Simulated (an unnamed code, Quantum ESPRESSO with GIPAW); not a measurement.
# AlPO4: working out the 17O quadrupolar coupling

A plane-wave PAW calculation (PBEsol, the unnamed code) gives this electric field gradient, in 10²¹ V/m² and Cartesian axes, at one O site of AlPO4 (atom 11; bridging Al-O-P, 180°; site symmetry 3m):

```
     -4.6090        0.0000        0.0000
      0.0000       -4.6090        0.0000
      0.0000        0.0000        9.2179
```

17O has spin 5/2, Q = -0.02558 barn and |γ|/2π = 5.7742 MHz/T. The cell is the P6_3mc form of a database entry, atoms relaxed, static and at 0 K. 

**Task.** Find C_Q, η_Q and ν_Q, and the shift and width of the central transition under fast MAS at 18.8 T and 20 T.

1. The tensor is symmetric and traceless. Its eigenvalues, ordered by size, are V_xx = -4.6090, V_yy = -4.6090 and V_zz = 9.2179.

2. η_Q = (V_xx − V_yy)/V_zz = 0.000.

3. C_Q = eQV_zz/h. One unit of 10²¹ V/m² with one barn gives 24.18 MHz, so C_Q = 24.18 × −0.02558 × 9.2179 = -5.701 MHz. A spectrum shows its size, not its sign.

4. ν_Q = 3C_Q/[2I(2I−1)] = 0.855 MHz in size, and P_Q = |C_Q|√(1 + η²/3) = 5.701 MHz.

5. The resonances lie at ν0 = 108.56 and 115.48 MHz, so ν_Q/ν0 is 0.008 at most and second order holds. The centre of gravity moves by δ_Q = −(3/40)(P_Q/ν0)² F × 10⁶ ppm, with F = [I(I+1) − 3/4]/[I²(2I−1)²] = 0.08: -16.6 ppm at 18.8 T and -14.6 ppm at 20 T.

6. Summing the second-order term over orientations gives a full width of 35.5 ppm (3.8 kHz) and 31.3 ppm (3.6 kHz). In ppm both fall as 1/B²: (18.8/20)² = 0.884. The spinning rate must pass the static width for this shape to show cleanly.

Cost of the run (unnamed code, SCF and fields at the nuclei, PBEsol, AlPO4, 12 atoms, k-mesh 4×4×2, cutoff 420 eV): 2.2 s of wall time on 4 threads of Arm Neoverse V1, shared host.

[Banner, clock, file and message-heading lines were taken out of the pw.x and gipaw.x logs.]

[Logs are printed without paths, hosts, clocks, repeated set-up lines and the standing remarks that a program may print on its own settings, such as how far it seeks lower states.]

[Hosts, paths, dates, database ids (printed as entryN), source tags and the programs' standing remarks are cut or masked in the printed files.]

[This study's Quantum ESPRESSO runs used a patched development version (8.0dev).]
